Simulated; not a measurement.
# Charge state +1 of V_K-H in K2TiF6 (P-3m1)

One charge state (+1) of a complex in K2TiF6 (P-3m1), run in a cell of 54 host atoms with 1 K taken out and 1 H put in.

Calculated with an electronic-structure code; plane-wave PAW DFT, PBEsol; relaxation and single points of a defect supercell at fixed charge in a uniform background.

Most raw output is cut from this account.

### Step 1. The starting structure

The cell holds 54 atoms: 11 K, 6 Ti, 36 F and 1 H. Cell: a = 9.892 Å, b = 9.892 Å, c = 9.271 Å, α = 90.0°, β = 90.0°, γ = 120.0°. It derives from K2TiF6 (space group P-3m1). Nearest the centre at fractional (0.667, 0.667, 0.650): H54 at 1.78 Å, F41 at 2.81 Å, F44 at 2.81 Å, F37 at 2.81 Å, F49 at 2.88 Å, F47 at 2.88 Å, F51 at 2.88 Å, F50 at 2.88 Å. The cell carries charge +1.

Screening for the image-charge correction: ε∞ = (2.35, 2.35, 2.30), ε0 = (9.46, 9.46, 10.69), from a response run on this crystal (DFPT, PBEsol) at that run's own cell.

The cell's shortest repeat is 9.3 Å.

The total moment is held at 1 μB.

### Step 2. Relaxing the atoms, PBEsol

Random displacements of about 0.05 Å break the site symmetry at the start, so that the relaxation can reach a distorted minimum if there is one. Forces are taken at one point at (¼, ¼, ¼). The cell holds 1 electron fewer than the neutral one, with a uniform background that keeps it neutral on the whole. The electron count is odd, so at least one spin is unpaired; this run locks the moment at 1 μB.

A first try with fixed occupations did not converge (80 cycles in all, 2.4 min). This run has a Fermi–Dirac width of 0.01 eV.

File qp1_M1.relax_smeared/input.yaml:

```yaml
crystal:
  lattice:
    - [8.56710139, 4.94621829, 0.0]
    - [-8.56710139, 4.94621829, 0.0]
    - [0.0, 0.0, 9.27079575]
  atoms:
    - { symbol: K, position: [0.0, 0.66666667, 0.34990606] }
    - { symbol: K, position: [0.33333333, 0.33333333, 0.34990606] }
    - { symbol: K, position: [0.66666667, 0.0, 0.34990606] }
    - { symbol: K, position: [0.0, 0.33333333, 0.15009394] }
    - { symbol: K, position: [0.33333333, 0.0, 0.15009394] }
    - { symbol: K, position: [0.66666667, 0.66666667, 0.15009394] }
    - { symbol: Ti, position: [0.0, 0.0, 0.0] }
    - { symbol: Ti, position: [0.33333333, 0.66666667, 0.0] }
    - { symbol: Ti, position: [0.66666667, 0.33333333, 0.0] }
    - { symbol: F, position: [0.15707123, 0.0, 0.38727706] }
    - { symbol: F, position: [0.49040457, 0.66666667, 0.38727706] }
    - { symbol: F, position: [0.8237379, 0.33333333, 0.38727706] }
    - { symbol: F, position: [0.0, 0.15707123, 0.38727706] }
    - { symbol: F, position: [0.33333333, 0.8237379, 0.38727706] }
    - { symbol: F, position: [0.66666667, 0.49040457, 0.38727706] }
    - { symbol: F, position: [0.1762621, 0.50959543, 0.38727706] }
    - { symbol: F, position: [0.50959543, 0.1762621, 0.38727706] }
    - { symbol: F, position: [0.84292877, 0.84292877, 0.38727706] }
    - { symbol: F, position: [0.15707123, 0.15707123, 0.11272294] }
    - { symbol: F, position: [0.49040457, 0.8237379, 0.11272294] }
    - { symbol: F, position: [0.8237379, 0.49040457, 0.11272294] }
    - { symbol: F, position: [0.1762621, 0.66666667, 0.11272294] }
    - { symbol: F, position: [0.50959543, 0.33333333, 0.11272294] }
    - { symbol: F, position: [0.84292877, 0.0, 0.11272294] }
    - { symbol: F, position: [0.0, 0.84292877, 0.11272294] }
    - { symbol: F, position: [0.33333333, 0.50959543, 0.11272294] }
    - { symbol: F, position: [0.66666667, 0.1762621, 0.11272294] }
    - { symbol: K, position: [0.0, 0.66666667, 0.84990606] }
    - { symbol: K, position: [0.33333333, 0.33333333, 0.84990606] }
    - { symbol: K, position: [0.66666667, 0.0, 0.84990606] }
    - { symbol: K, position: [0.0, 0.33333333, 0.65009394] }
    - { symbol: K, position: [0.33333333, 0.0, 0.65009394] }
    - { symbol: Ti, position: [0.0, 0.0, 0.5] }
    - { symbol: Ti, position: [0.33333333, 0.66666667, 0.5] }
    - { symbol: Ti, position: [0.66666667, 0.33333333, 0.5] }
    - { symbol: F, position: [0.15707123, 0.0, 0.88727706] }
    - { symbol: F, position: [0.49040457, 0.66666667, 0.88727706] }
    - { symbol: F, position: [0.8237379, 0.33333333, 0.88727706] }
    - { symbol: F, position: [0.0, 0.15707123, 0.88727706] }
    - { symbol: F, position: [0.33333333, 0.8237379, 0.88727706] }
    - { symbol: F, position: [0.66666667, 0.49040457, 0.88727706] }
    - { symbol: F, position: [0.1762621, 0.50959543, 0.88727706] }
    - { symbol: F, position: [0.50959543, 0.1762621, 0.88727706] }
    - { symbol: F, position: [0.84292877, 0.84292877, 0.88727706] }
    - { symbol: F, position: [0.15707123, 0.15707123, 0.61272294] }
    - { symbol: F, position: [0.49040457, 0.8237379, 0.61272294] }
    - { symbol: F, position: [0.8237379, 0.49040457, 0.61272294] }
    - { symbol: F, position: [0.1762621, 0.66666667, 0.61272294] }
    - { symbol: F, position: [0.50959543, 0.33333333, 0.61272294] }
    - { symbol: F, position: [0.84292877, 0.0, 0.61272294] }
    - { symbol: F, position: [0.0, 0.84292877, 0.61272294] }
    - { symbol: F, position: [0.33333333, 0.50959543, 0.61272294] }
    - { symbol: F, position: [0.66666667, 0.1762621, 0.61272294] }
    - { symbol: H, position: [0.666667, 0.555108, 0.801016] }
  host:
    repeats: [1, 1, 2]
    atoms:
      - { symbol: K, position: [0.0, 0.66666667, 0.69981213] }
      - { symbol: K, position: [0.33333333, 0.33333333, 0.69981213] }
      # ... 25 more atoms of the perfect host
total_charge: 1
basis:
  ecutwfc: 420
  xc_grid: 2
hamiltonian:
  xc: pbesol
kpoints:
  mp_grid: { grid: [1, 1, 1], shift: [0.25, 0.25, 0.25] }
magnetization:
  spin_polarized: true
  initial_magnetization: 1
  spin_locking: { lock_magnetization: hard }
scf:
  occupations: { method: fermi_dirac, width: 0.01 }
  max_iter: 80
output:
  forces: true
  charged_corrections:
    epsilon: [2.35, 2.35, 2.3]
    static_epsilon: [9.46, 9.46, 10.69]
    defect_position: [0.666667, 0.666667, 0.650094]
relax:
  f_tol: 0.02
  max_steps: 80
  random_displacement: { amplitude: 0.05, seed: 3629 }
checkpoint:
  write: "../qp1_M1.relax_smeared.run"
  compress: false
  write_wavefunctions: true
  write_every: 100000
```

Run with:

```
dft run input.yaml --threads 4 --pin off --max-ram 7536MiB --backend cpu --events-out ev --progress --plain --runs-dir out
```

Run time: 13 min. Hardware: 4 threads of Arm Neoverse V1, shared host; peak memory 2.5 GiB.

Step by step:

```tsv
step	energy less that of the first step (eV)	largest force component (eV/Å)
1	0.0000	2.4955
2	-0.8497	1.5203
3	-1.1497	0.8546
4	-1.3583	0.8649
5	-1.5056	0.5627
6	-1.5766	1.3465
7	-1.6704	0.3170
8	-1.7367	0.2769
9	-1.8342	0.4188
10	-1.9273	0.7496
11	-1.9543	0.2979
12	-1.9693	0.3689
13	-1.9835	0.1089
14	-1.9854	0.0224
15	-1.9856	0.0160
```

The atoms that moved most (Å, from the sites as typed, ahead of the random displacement, the mean shift of all atoms taken out):

```tsv
atom	dx	dy	dz	length
H54	1.145	-0.101	-0.571	1.283
F41	0.152	-0.036	-0.362	0.394
F47	-0.235	-0.202	0.201	0.369
K30	0.211	-0.135	-0.152	0.293
F23	-0.075	0.126	-0.239	0.280
F49	0.019	-0.217	-0.138	0.258
F12	-0.101	0.162	0.132	0.232
F21	-0.107	0.056	-0.171	0.210
```

The largest force component ends at 0.0160 eV/Å, within the tolerance of 0.02 eV/Å. The energy fell by 1.99 eV, counted from the randomly displaced start.

Neighbours of the ideal centre at the end:

```tsv
atom	distance (Å)
H54	2.353
F47	2.641
F41	2.644
F37	2.927
F50	2.936
F51	2.946
F44	2.948
F46	3.011
F52	3.019
F18	3.035
F11	3.065
```

Neighbours of the added atoms: H54: F41 1.13, F47 1.16, F49 2.45 Å.

Among the atoms that came to bonding distance: F47–H54 1.16 Å (from 2.62).

### Step 3. Levels and charges at this geometry

Defect states can disperse in a cell of this size, so the energy is taken again at a 2×2×2 shifted mesh, on the relaxed structure. This run also reports how far each state near the gap is spread, and the spin density at the nuclei.

The sampling is now a 2×2×2 shifted mesh.

File qp1_M1.point/input.yaml:

```yaml
crystal:
  checkpoint: "../qp1_M1.relax_smeared.run"
  host: checkpoint
total_charge: 1
basis:
  ecutwfc: 420
  xc_grid: 2
hamiltonian:
  xc: pbesol
kpoints:
  mp_grid: { grid: [2, 2, 2], shift: [0.5, 0.5, 0.5] }
magnetization:
  spin_polarized: true
  initial_magnetization: 1
  spin_locking: { lock_magnetization: hard }
scf:
  occupations: { method: fermi_dirac, width: 0.01 }
  max_iter: 80
output:
  forces: true
  eigenvalues: true
  charged_corrections:
    epsilon: [2.35, 2.35, 2.3]
    static_epsilon: [9.46, 9.46, 10.69]
    defect_position: [0.666667, 0.666667, 0.650094]
  eigenstates: { localisation: true }
  populations: true
  efg: {}
checkpoint:
  read: "../qp1_M1.relax_smeared.run"
  write: "../qp1_M1.point.run"
  compress: false
  write_wavefunctions: false
  write_every: 100000
```

Run time: 4.2 min. Hardware: 4 threads; peak memory 4.2 GiB; 16 min of CPU time.

Under PBEsol at a 2×2×2 shifted mesh the largest force component on this structure is 0.04 eV/Å.

States next to the filling edge at the first k-point, on the run's own zero (eigenstates.tsv). The participation number counts the atoms that a state is spread over, of 54; bands count from 0.

```tsv
spin	band	energy (eV)	occupation	participation	largest share on	share
down	205	1.090	1.00	20.9	F16	0.08
down	206	1.153	1.00	21.4	F16	0.10
down	207	1.162	1.00	19.1	F40	0.09
down	208	1.181	0.98	17.4	F13	0.11
down	209	1.187	0.96	24.9	F16	0.06
down	210	1.192	0.94	20.1	F25	0.11
down	211	1.245	0.06	19.8	F13	0.10
down	212	6.097	0.00	2.1	Ti9	0.68
down	213	6.127	0.00	3.2	Ti9	0.48
down	214	6.145	0.00	1.9	Ti35	0.71
down	215	6.174	0.00	3.6	Ti35	0.41
up	206	1.052	1.00	15.8	F16	0.14
up	207	1.078	1.00	17.0	F16	0.15
up	208	1.082	1.00	25.5	F10	0.06
up	209	1.104	1.00	24.6	F10	0.08
up	210	1.113	1.00	23.6	F42	0.08
up	211	1.136	1.00	17.6	F22	0.10
up	212	6.097	0.00	2.1	Ti9	0.68
up	213	6.128	0.00	3.2	Ti9	0.48
up	214	6.145	0.00	1.9	Ti35	0.71
up	215	6.174	0.00	3.6	Ti35	0.41
up	216	6.226	0.00	2.3	Ti9	0.64
```

Valence electrons by atom (Löwdin), nearest atoms first, with the excess over far atoms of the same element, which can also hold differences between inequivalent host sites (the log counts sites from 0):

```tsv
atom	distance from the centre (Å)	electrons	excess
H54	2.35	0.563	-
F47	2.64	7.449	-0.019
F41	2.64	7.451	-0.017
F37	2.93	7.456	-0.012
F50	2.94	7.456	-0.012
F51	2.95	7.438	-0.030
F44	2.95	7.450	-0.018
F46	3.01	7.453	-0.015
```

The largest moments in the atoms' spheres: F13 0.10, F14 0.08, F45 0.07, F48 0.06, F10 0.06, F16 0.05 μB.

Isotropic hyperfine couplings from the contact spin densities (Fermi contact term with core polarisation, no dipolar part), the largest:

```tsv
atom	isotope	distance from the centre (Å)	contact spin density (e/Å³)	A (MHz)
F13	19F	4.94	0.0172	10.8
F14	19F	5.00	0.0147	9.2
F45	19F	4.85	0.0118	7.4
F48	19F	4.95	0.00969	6.0
F10	19F	4.94	0.00900	5.6
F16	19F	4.99	0.00749	4.7
F24	19F	5.28	0.00709	4.4
F25	19F	5.27	0.00634	4.0
F26	19F	5.28	0.00591	3.7
F44	19F	2.95	0.00574	3.6
```

### Step 4. A variation

The first relaxation is repeated from undisplaced atoms, with a change in its input.

File qp1_M1.try0/input.yaml:

```yaml
crystal:
  lattice:
    - [8.56710139, 4.94621829, 0.0]
    - [-8.56710139, 4.94621829, 0.0]
    - [0.0, 0.0, 9.27079575]
  atoms:
    - { symbol: K, position: [0.0, 0.66666667, 0.34990606] }
    - { symbol: K, position: [0.33333333, 0.33333333, 0.34990606] }
[... 12 atom lines left out ...]
    - { symbol: F, position: [0.66666667, 0.49040457, 0.38727706] }
[... 2 atom lines left out ...]
    - { symbol: F, position: [0.84292877, 0.84292877, 0.38727706] }
[... 18 atom lines left out ...]
    - { symbol: F, position: [0.49040457, 0.66666667, 0.88727706] }
[... 3 atom lines left out ...]
    - { symbol: F, position: [0.66666667, 0.49040457, 0.88727706] }
[... 2 atom lines left out ...]
    - { symbol: F, position: [0.84292877, 0.84292877, 0.88727706] }
[... 1 atom line left out ...]
    - { symbol: F, position: [0.49040457, 0.8237379, 0.61272294] }
    - { symbol: F, position: [0.8237379, 0.49040457, 0.61272294] }
[... 1 atom line left out ...]
    - { symbol: F, position: [0.50959543, 0.33333333, 0.61272294] }
    - { symbol: F, position: [0.84292877, 0.0, 0.61272294] }
    - { symbol: F, position: [0.0, 0.84292877, 0.61272294] }
    - { symbol: F, position: [0.33333333, 0.50959543, 0.61272294] }
[... 1 atom line left out ...]
    - { symbol: H, position: [0.666667, 0.555108, 0.801016] }
  host:
    repeats: [1, 1, 2]
    atoms:
      - { symbol: K, position: [0.0, 0.66666667, 0.69981213] }
      - { symbol: K, position: [0.33333333, 0.33333333, 0.69981213] }
      # ... 25 more atoms of the perfect host
total_charge: 1
basis:
  ecutwfc: 420
  xc_grid: 2
hamiltonian:
  xc: pbesol
kpoints:
  mp_grid: { grid: [1, 1, 1], shift: [0.25, 0.25, 0.25] }
magnetization:
  spin_polarized: true
  initial_magnetization: 1
  spin_locking: { lock_magnetization: hard }
scf:
  occupations: { method: fermi_dirac, width: 0.01 }
  max_iter: 80
output:
  forces: true
  charged_corrections:
    epsilon: [2.35, 2.35, 2.3]
    static_epsilon: [9.46, 9.46, 10.69]
    defect_position: [0.666667, 0.666667, 0.650094]
relax:
  f_tol: 0.02
  max_steps: 40
  escape_saddle: false
```

Wall time 16 min (4 threads); peak memory 2.3 GiB.

The change under test: symmetric start. Keys that steer the run, such as step limits, occupations and the start, can differ too, as the input shows.

Step by step (22 of 23):

```tsv
step	energy less that of the first step (eV)	largest force component (eV/Å)
1	0.0000	3.6957
2	-0.6442	2.0546
3	-0.9497	0.9115
4	-1.1047	0.6767
5	-1.1695	1.1923
6	-1.2307	1.0843
7	-1.3245	0.8619
8	-1.4184	0.3465
9	-1.4824	0.2376
10	-1.4982	0.1359
11	-1.5056	0.0681
13	-1.5865	0.4768
14	-1.6264	0.5003
15	-1.7290	0.2734
16	-1.7475	0.4641
17	-1.7613	0.1497
18	-1.7280	0.6300
19	-1.7619	0.0964
20	-1.7675	0.0251
21	-1.7679	0.0206
22	-1.7678	0.0442
23	-1.7682	0.0170
```

Relaxation steps 18, 22 were tried and not accepted.

The atoms that moved most (Å):

```tsv
atom	dx	dy	dz	length
H54	0.659	-0.941	-0.572	1.283
F41	0.106	-0.113	-0.364	0.396
F49	0.058	0.306	0.198	0.369
K30	0.223	-0.116	-0.154	0.294
F21	-0.144	0.002	-0.245	0.284
F47	0.203	0.093	-0.140	0.264
F17	-0.191	0.009	0.130	0.231
F23	-0.105	0.068	-0.172	0.213
```

With the change (symmetric start) the relaxation ends 0.002 eV below the first, level with it.

### Step 5. Outcome

```yaml
charge: +1
total_moment: 1.00 μB, locked in the input
energy_gained_in_the_first_finished_relaxation_of_this_state_as_set_up: 1.99 eV, from the start as set up
largest_displacement_from_the_places_given_at_the_start: 1.28 Å
atoms_nearest_to_the_centre: H 2.35, F 2.64, F 2.64, F 2.93, F 2.94, F 2.95, F 2.95 Å
states_at_the_filling_edge: filled in part
largest_moment_in_an_atom_s_sphere: 0.10 μB on F13
```

What this shows: At charge +1 the cell relaxes by 1.99 eV from its start (a figure that depends in part on that start) in its first finished relaxation; after the last one (PBEsol) atoms stand up to 1.28 Å from the places given at the start. The energy fell by 1.986 eV from the randomly displaced start; against the sites as typed, H54 ends farthest off, by 1.28 Å, once the mean shift is taken out. Under PBEsol at a 2×2×2 shifted mesh, some levels at the filling edge are filled in part, under a smearing of 0.01 eV. Under PBEsol the spin or a carrier reads as spread out; as far as it is, those hyperfine couplings shrink as the cell grows and aren't those of a centre alone. With the change (symmetric start) the relaxation ends 0.002 eV below the first, level with it. Fixed occupations did not converge here, and a width of 0.01 eV did. What this leaves open: PBEsol makes the gap too small and tends to spread out bound carriers.

[Logs are printed without paths, hosts, clocks, repeated set-up lines and the standing remarks that a program may print on its own settings, such as how far it seeks lower states.]

[Hosts, paths, dates, database ids (printed as entryN), source tags and the programs' standing remarks are cut or masked in the printed files.]

[A defect's name tells the site on which it was built; relaxed atoms can leave that site.]

[For some hosts the program warned that the k-mesh of the response run may be too coarse for force constants and the static dielectric constant; such warnings are not shown here.]
